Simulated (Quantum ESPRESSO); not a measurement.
# Collinear magnetic orders of CrCoO4 with Quantum ESPRESSO

Wanted: the moments of CrCoO4 and the energy of each order that was tried.

Method: LDA with U = 3.5 eV on Co d and U = 3.5 eV on Cr d (ortho-atomic projectors); plane waves with GBRV 1.5 LDA potentials, no spin-orbit coupling, in Quantum ESPRESSO 7.5.

### Step 1. The structure

It takes space group Cmcm (No. 63, orthorhombic). The conventional cell has a = 5.524 Å, b = 8.308 Å, c = 6.234 Å, α = 90.00°, β = 90.00°, γ = 90.00°. Nearest to Cr lie 4 O at 1.67 to 1.68 Å. Nearest to Co lie 6 O at 2.00 to 2.10 Å. O has 1 Cr at 1.67 Å and 1 Co at 2.00 Å nearest. O has 1 Cr at 1.68 Å and 2 Co at 2.10 Å nearest. Farther neighbours and most contacts between anions are not listed.

The cell comes from the Crystallography Open Database.

### Step 2. Start 1: ferro ++++

The signs are those of the starting moments on the seeded atoms, the atoms that are given a moment.

File pw.in:

```
&CONTROL
  calculation = 'scf'
  prefix = 'pwscf'
  outdir = './tmp'
  pseudo_dir = './pseudo'
  disk_io = 'nowf'
/
&SYSTEM
  ibrav = 0
  nat = 12
  ntyp = 3
  ecutwfc = 40
  ecutrho = 280
  nbnd = 77
  occupations = 'smearing'
  smearing = 'fd'
  degauss = 0.00367493
  nspin = 2
  starting_magnetization(1) = 0.2143
  starting_magnetization(2) = 0.1765
  starting_magnetization(3) = 0
/
&ELECTRONS
  conv_thr = 2.4d-08
  electron_maxstep = 150
  mixing_beta = 0.3
/
ATOMIC_SPECIES
Cr     51.9961 cr_lda_v1.5.uspp.F.UPF
Co     58.9332 co_lda_v1.2.uspp.F.UPF
O      15.9990 o_lda_v1.2.uspp.F.UPF
CELL_PARAMETERS angstrom
   2.7620000000   -4.1540000000    0.0000000000
   2.7620000000    4.1540000000    0.0000000000
   0.0000000000    0.0000000000    6.2340000000
ATOMIC_POSITIONS crystal
Cr      0.6430000000    0.3570000000    0.2500000000
Cr      0.3570000000    0.6430000000    0.7500000000
Co      0.0000000000    0.0000000000    0.0000000000
Co      0.0000000000    0.0000000000    0.5000000000
O       0.7600000000    0.2400000000    0.0330000000
O       0.2400000000    0.7600000000    0.5330000000
O       0.2400000000    0.7600000000    0.9670000000
O       0.7600000000    0.2400000000    0.4670000000
O       0.7780000000    0.7220000000    0.2500000000
O       0.2220000000    0.2780000000    0.7500000000
O       0.7220000000    0.7780000000    0.7500000000
O       0.2780000000    0.2220000000    0.2500000000
K_POINTS automatic
4 4 4 0 0 0
HUBBARD {ortho-atomic}
U Cr-3d 3.5000
U Co-3d 3.5000
```

The run is started by

```
$ OMP_NUM_THREADS=1 mpirun -n 4 pw.x -nk 4 -in pw.in > pw.out
```

What it wrote:

```text
Program PWSCF v.7.5 starts

     Message from routine setup:
     using ibrav=0 with symmetry is DISCOURAGED, use correct ibrav instead

     K-points division:     npool     =       4
     Subspace diagonalization in iterative solution of the eigenvalue problem:

     G-vector sticks info
     --------------------
     sticks:   dense  smooth     PW     G-vecs:    dense   smooth      PW
     Sum        1827    1035    323                76365    32977    5553

     Using Slab Decomposition

     bravais-lattice index     =            0
     lattice parameter (alat)  =       9.4268  a.u.
     unit-cell volume          =     965.3472 (a.u.)^3
     number of atoms/cell      =           12
     number of atomic types    =            3
     number of electrons       =       110.00
     number of Kohn-Sham states=           77
     kinetic-energy cutoff     =      40.0000  Ry
     charge density cutoff     =     280.0000  Ry
     scf convergence threshold =      2.4E-08
     mixing beta               =       0.3000
     number of iterations used =            8  plain     mixing
     Exchange-correlation= SLA  PZ   NOGX NOGC
                           (   1   1   0   0   0   0   0)
     Hubbard projectors: ortho-atomic
     Hubbard parameters of DFT+U (Dudarev formulation) in eV:
     U(Cr-3d) =  3.5000
     U(Co-3d) =  3.5000

     Internal variables: lda_plus_u =T, lda_plus_u_kind = 0

     Internal variables: orbital_resolved =F, hub_pot_fix =F, apply_U = F

     celldm(1)=   9.426753  celldm(2)=   0.000000  celldm(3)=   0.000000
     celldm(4)=   0.000000  celldm(5)=   0.000000  celldm(6)=   0.000000

     crystal axes: (cart. coord. in units of alat)
               a(1) = (   0.553682  -0.832728   0.000000 )
               a(2) = (   0.553682   0.832728   0.000000 )
               a(3) = (   0.000000   0.000000   1.249694 )

     reciprocal axes: (cart. coord. in units 2 pi/alat)
               b(1) = (  0.903045 -0.600436  0.000000 )
               b(2) = (  0.903045  0.600436 -0.000000 )
               b(3) = ( -0.000000  0.000000  0.800196 )

     PseudoPot. # 1 for Cr read from file:
     cr_lda_v1.5.uspp.F.UPF
     Pseudo is Ultrasoft + core correction, Zval = 14.0
     Generated by new atomic code, or converted to UPF format
     Using radial grid of  857 points,  6 beta functions with:
                l(1) =   0
                l(2) =   0
                l(3) =   1
                l(4) =   1
                l(5) =   2
                l(6) =   2
     Q(r) pseudized with  8 coefficients,  rinner =    0.950   0.950   0.950
                                                       0.950   0.950

     PseudoPot. # 2 for Co read from file:
     co_lda_v1.2.uspp.F.UPF
     Pseudo is Ultrasoft + core correction, Zval = 17.0
     Generated by new atomic code, or converted to UPF format
     Using radial grid of  863 points,  6 beta functions with:
                l(1) =   0
                l(2) =   0
                l(3) =   1
                l(4) =   1
                l(5) =   2
                l(6) =   2
     Q(r) pseudized with  8 coefficients,  rinner =    1.200   1.200   1.200
                                                       1.200   1.200

     PseudoPot. # 3 for O  read from file:
     o_lda_v1.2.uspp.F.UPF
     Pseudo is Ultrasoft + core correction, Zval =  6.0
     Generated by new atomic code, or converted to UPF format
     Using radial grid of  737 points,  5 beta functions with:
                l(1) =   0
                l(2) =   0
                l(3) =   1
                l(4) =   1
                l(5) =   2
     Q(r) pseudized with  8 coefficients,  rinner =    0.900   0.900   0.900
                                                       0.900   0.900

     atomic species   valence    mass     pseudopotential
     Cr               14.00    51.99610     Cr( 1.00)
     Co               17.00    58.93320     Co( 1.00)
     O                 6.00    15.99900     O ( 1.00)

     Starting magnetic structure
     atomic species   magnetization
     Cr              0.214
     Co              0.176
     O               0.000

      8 Sym. Ops., with inversion, found ( 4 have fractional translation)

   Cartesian axes

     site n.     atom                  positions (alat units)
         1        Cr     tau(   1) = (   0.5536820  -0.2381603   0.3124234  )
         2        Cr     tau(   2) = (   0.5536820   0.2381603   0.9372702  )
         3        Co     tau(   3) = (   0.0000000   0.0000000   0.0000000  )
         4        Co     tau(   4) = (   0.0000000   0.0000000   0.6248468  )
         5        O      tau(   5) = (   0.5536820  -0.4330186   0.0412399  )
         6        O      tau(   6) = (   0.5536820   0.4330186   0.6660867  )
         7        O      tau(   7) = (   0.5536820   0.4330186   1.2084538  )
         8        O      tau(   8) = (   0.5536820  -0.4330186   0.5836069  )
         9        O      tau(   9) = (   0.8305231  -0.0466328   0.3124234  )
        10        O      tau(  10) = (   0.2768410   0.0466328   0.9372702  )
        11        O      tau(  11) = (   0.8305231   0.0466328   0.9372702  )
        12        O      tau(  12) = (   0.2768410  -0.0466328   0.3124234  )

     number of k points=    21  Fermi-Dirac smearing, width (Ry)=  0.0037
                       cart. coord. in units 2pi/alat
        k(    1) = (   0.0000000   0.0000000   0.0000000), wk =   0.0156250
        k(    2) = (   0.0000000   0.0000000   0.2000490), wk =   0.0312500
        k(    3) = (   0.0000000   0.0000000  -0.4000981), wk =   0.0156250
        k(    4) = (   0.2257613   0.1501090   0.0000000), wk =   0.0625000
        k(    5) = (   0.2257613   0.1501090   0.2000490), wk =   0.1250000
        [... 16 further k-points ...]

     Dense  grid:    76365 G-vectors     FFT dimensions: (  54,  54,  64)

     Smooth grid:    32977 G-vectors     FFT dimensions: (  40,  40,  48)

     Check: negative core charge=   -0.000018
     Generating pointlists ...
     new r_m :   0.1377 (alat units)  1.2985 (a.u.) for type    1
     new r_m :   0.1658 (alat units)  1.5625 (a.u.) for type    2
     new r_m :   0.1377 (alat units)  1.2985 (a.u.) for type    3

     Initial potential from superposition of free atoms

     starting charge     106.0000, renormalised to     110.0000

     negative rho (up, down):  5.301E-04 3.326E-04

     STARTING HUBBARD OCCUPATIONS:

     =================== HUBBARD OCCUPATIONS ===================
     ------------------------ ATOM    1 ------------------------
     Tr[ns(  1)] (up, down, total) =   3.40000  0.00000  3.40000
     Atomic magnetic moment for atom   1 =   3.40000
     [... lines left out ...]
     ------------------------ ATOM    2 ------------------------
     Tr[ns(  2)] (up, down, total) =   3.40000  0.00000  3.40000
     Atomic magnetic moment for atom   2 =   3.40000
     [... lines left out ...]
     ------------------------ ATOM    3 ------------------------
     Tr[ns(  3)] (up, down, total) =   5.00000  2.00000  7.00000
     Atomic magnetic moment for atom   3 =   3.00000
     [... lines left out ...]
     ------------------------ ATOM    4 ------------------------
     Tr[ns(  4)] (up, down, total) =   5.00000  2.00000  7.00000
     Atomic magnetic moment for atom   4 =   3.00000
     [... lines left out ...]
     Number of occupied Hubbard levels =   20.8000

     Atomic wfc used for Hubbard projectors are orthogonalized

     Starting wfcs are   78 randomized atomic wfcs

     Self-consistent Calculation

     iteration #  1     ecut=    40.00 Ry     beta= 0.30
     Davidson diagonalization with overlap
     ethr =  1.00E-02,  avg # of iterations =  5.5

     =================== HUBBARD OCCUPATIONS ===================
     ------------------------ ATOM    1 ------------------------
     Tr[ns(  1)] (up, down, total) =   4.08369  0.67285  4.75654
     Atomic magnetic moment for atom   1 =   3.41084
     [... lines left out ...]
     ------------------------ ATOM    2 ------------------------
     Tr[ns(  2)] (up, down, total) =   4.08369  0.67285  4.75654
     Atomic magnetic moment for atom   2 =   3.41084
     [... lines left out ...]
     ------------------------ ATOM    3 ------------------------
     Tr[ns(  3)] (up, down, total) =   3.18480  0.16196  3.34677
     Atomic magnetic moment for atom   3 =   3.02284
     [... lines left out ...]
     ------------------------ ATOM    4 ------------------------
     Tr[ns(  4)] (up, down, total) =   3.18480  0.16196  3.34677
     Atomic magnetic moment for atom   4 =   3.02284
     [... lines left out ...]
     Number of occupied Hubbard levels =   16.2066

     negative rho (up, down):  0.000E+00 1.940E-03

     total energy              =   -1193.13294642 Ry
     estimated scf accuracy    <      33.30618179 Ry

     total magnetization       =    14.00 Bohr mag/cell
     absolute magnetization    =    14.07 Bohr mag/cell

     iteration #  2     ecut=    40.00 Ry     beta= 0.30
     Davidson diagonalization with overlap
     ethr =  1.00E-02,  avg # of iterations =  3.0

     negative rho (up, down):  0.000E+00 2.646E-03

     total energy              =   -1202.34014948 Ry
     estimated scf accuracy    <      57.68956476 Ry

     total magnetization       =     1.94 Bohr mag/cell
     absolute magnetization    =     2.62 Bohr mag/cell

     iteration #  3     ecut=    40.00 Ry     beta= 0.30
     Davidson diagonalization with overlap
     ethr =  1.00E-02,  avg # of iterations =  2.0

     negative rho (up, down):  0.000E+00 2.990E-03

     total energy              =   -1204.07053247 Ry
     estimated scf accuracy    <       7.95988422 Ry

     total magnetization       =     5.06 Bohr mag/cell
     absolute magnetization    =     6.37 Bohr mag/cell

     [... further iterations left out ...]

     iteration # 24     ecut=    40.00 Ry     beta= 0.30
     Davidson diagonalization with overlap
     ethr =  2.83E-10,  avg # of iterations =  1.0

     negative rho (up, down):  5.941E-04 1.631E-03

     total energy              =   -1205.17011606 Ry
     estimated scf accuracy    <       0.00000016 Ry

     total magnetization       =     6.00 Bohr mag/cell
     absolute magnetization    =     6.11 Bohr mag/cell

     iteration # 25     ecut=    40.00 Ry     beta= 0.30
     Davidson diagonalization with overlap
     ethr =  1.48E-10,  avg # of iterations =  1.1

     negative rho (up, down):  5.943E-04 1.630E-03

     total energy              =   -1205.17011620 Ry
     estimated scf accuracy    <       0.00000005 Ry

     total magnetization       =     6.00 Bohr mag/cell
     absolute magnetization    =     6.11 Bohr mag/cell

     iteration # 26     ecut=    40.00 Ry     beta= 0.30
     Davidson diagonalization with overlap
     ethr =  4.50E-11,  avg # of iterations =  1.0

     negative rho (up, down):  5.945E-04 1.629E-03

     total energy              =   -1205.17011622 Ry
     estimated scf accuracy    <       0.00000003 Ry

     total magnetization       =     6.00 Bohr mag/cell
     absolute magnetization    =     6.11 Bohr mag/cell

     iteration # 27     ecut=    40.00 Ry     beta= 0.30
     Davidson diagonalization with overlap
     ethr =  2.73E-11,  avg # of iterations =  1.5

     negative rho (up, down):  5.945E-04 1.629E-03

     Magnetic moment per site  (integrated on atomic sphere of radius R)
     atom   1 (R=0.138)  charge=  9.7524  magn=  0.2045
     atom   2 (R=0.138)  charge=  9.7524  magn=  0.2045
     atom   3 (R=0.166)  charge= 14.2747  magn=  2.4687
     atom   4 (R=0.166)  charge= 14.2747  magn=  2.4687
     atom   5 (R=0.138)  charge=  4.5345  magn=  0.0156
     atom   6 (R=0.138)  charge=  4.5345  magn=  0.0156
     atom   7 (R=0.138)  charge=  4.5345  magn=  0.0156
     atom   8 (R=0.138)  charge=  4.5345  magn=  0.0156
     atom   9 (R=0.138)  charge=  4.5631  magn=  0.0172
     atom  10 (R=0.138)  charge=  4.5631  magn=  0.0172
     atom  11 (R=0.138)  charge=  4.5631  magn=  0.0172
     atom  12 (R=0.138)  charge=  4.5631  magn=  0.0172

     End of self-consistent calculation

     =================== HUBBARD OCCUPATIONS ===================
     ------------------------ ATOM    1 ------------------------
     Tr[ns(  1)] (up, down, total) =   2.22363  1.94181  4.16544
     Atomic magnetic moment for atom   1 =   0.28182
     [... lines left out ...]
     ------------------------ ATOM    2 ------------------------
     Tr[ns(  2)] (up, down, total) =   2.22363  1.94181  4.16544
     Atomic magnetic moment for atom   2 =   0.28182
     [... lines left out ...]
     ------------------------ ATOM    3 ------------------------
     Tr[ns(  3)] (up, down, total) =   4.90910  2.30485  7.21396
     Atomic magnetic moment for atom   3 =   2.60425
     [... lines left out ...]
     ------------------------ ATOM    4 ------------------------
     Tr[ns(  4)] (up, down, total) =   4.90910  2.30485  7.21396
     Atomic magnetic moment for atom   4 =   2.60425
     [... lines left out ...]
     Number of occupied Hubbard levels =   22.7588

     [... lines left out ...]
     the Fermi energy is     6.6686 ev

!    total energy              =   -1205.17011626 Ry
     estimated scf accuracy    <       0.00000001 Ry
     smearing contrib. (-TS)   =      -0.00000006 Ry
     internal energy E=F+TS    =   -1205.17011620 Ry

     The total energy is F=E-TS. E is the sum of the following terms:
     one-electron contribution =    -828.67314761 Ry
     hartree contribution      =     454.92513154 Ry
     xc contribution           =    -165.01203478 Ry
     ewald contribution        =    -667.14704044 Ry
     Hubbard energy            =       0.73697508 Ry

     total magnetization       =     6.00 Bohr mag/cell
     absolute magnetization    =     6.11 Bohr mag/cell

     convergence has been achieved in  27 iterations

=------------------------------------------------------------------------------=
   JOB DONE.
=------------------------------------------------------------------------------=
```

Wall time 2.8 min (4 MPI ranks of Arm Neoverse V2, shared host); peak memory 1 GiB.

Spin moment in the atom's sphere by atom:

```csv
atom,spin moment in the atom's sphere (μB)
Cr1,0.20
Cr2,0.20
Co3,2.47
Co4,2.47
O5,0.02
O6,0.02
O7,0.02
O8,0.02
O9,0.02
O10,0.02
O11,0.02
O12,0.02
```

Read from the output:

```
smearing term TS       : 7.83e-7 eV
magnetization          : 6 μB
absolute magnetization : 6.109 μB
final state            : ferromagnetic
```

(Continued in part 2 of 3.)

[Logs and program files are shortened in this print: banners, set-up blocks, solver, clock and traceback lines can be left out without a mark of their own.]

[Logs are printed without paths, hosts, clocks, repeated set-up lines and the standing remarks that a program may print on its own settings, such as how far it seeks lower states.]

[Hosts, paths, dates, database ids (printed as entryN), source tags and the programs' standing remarks are cut or masked in the printed files.]

[Where a cell is said to come from a database of computed structures, the database is the Materials Project.]
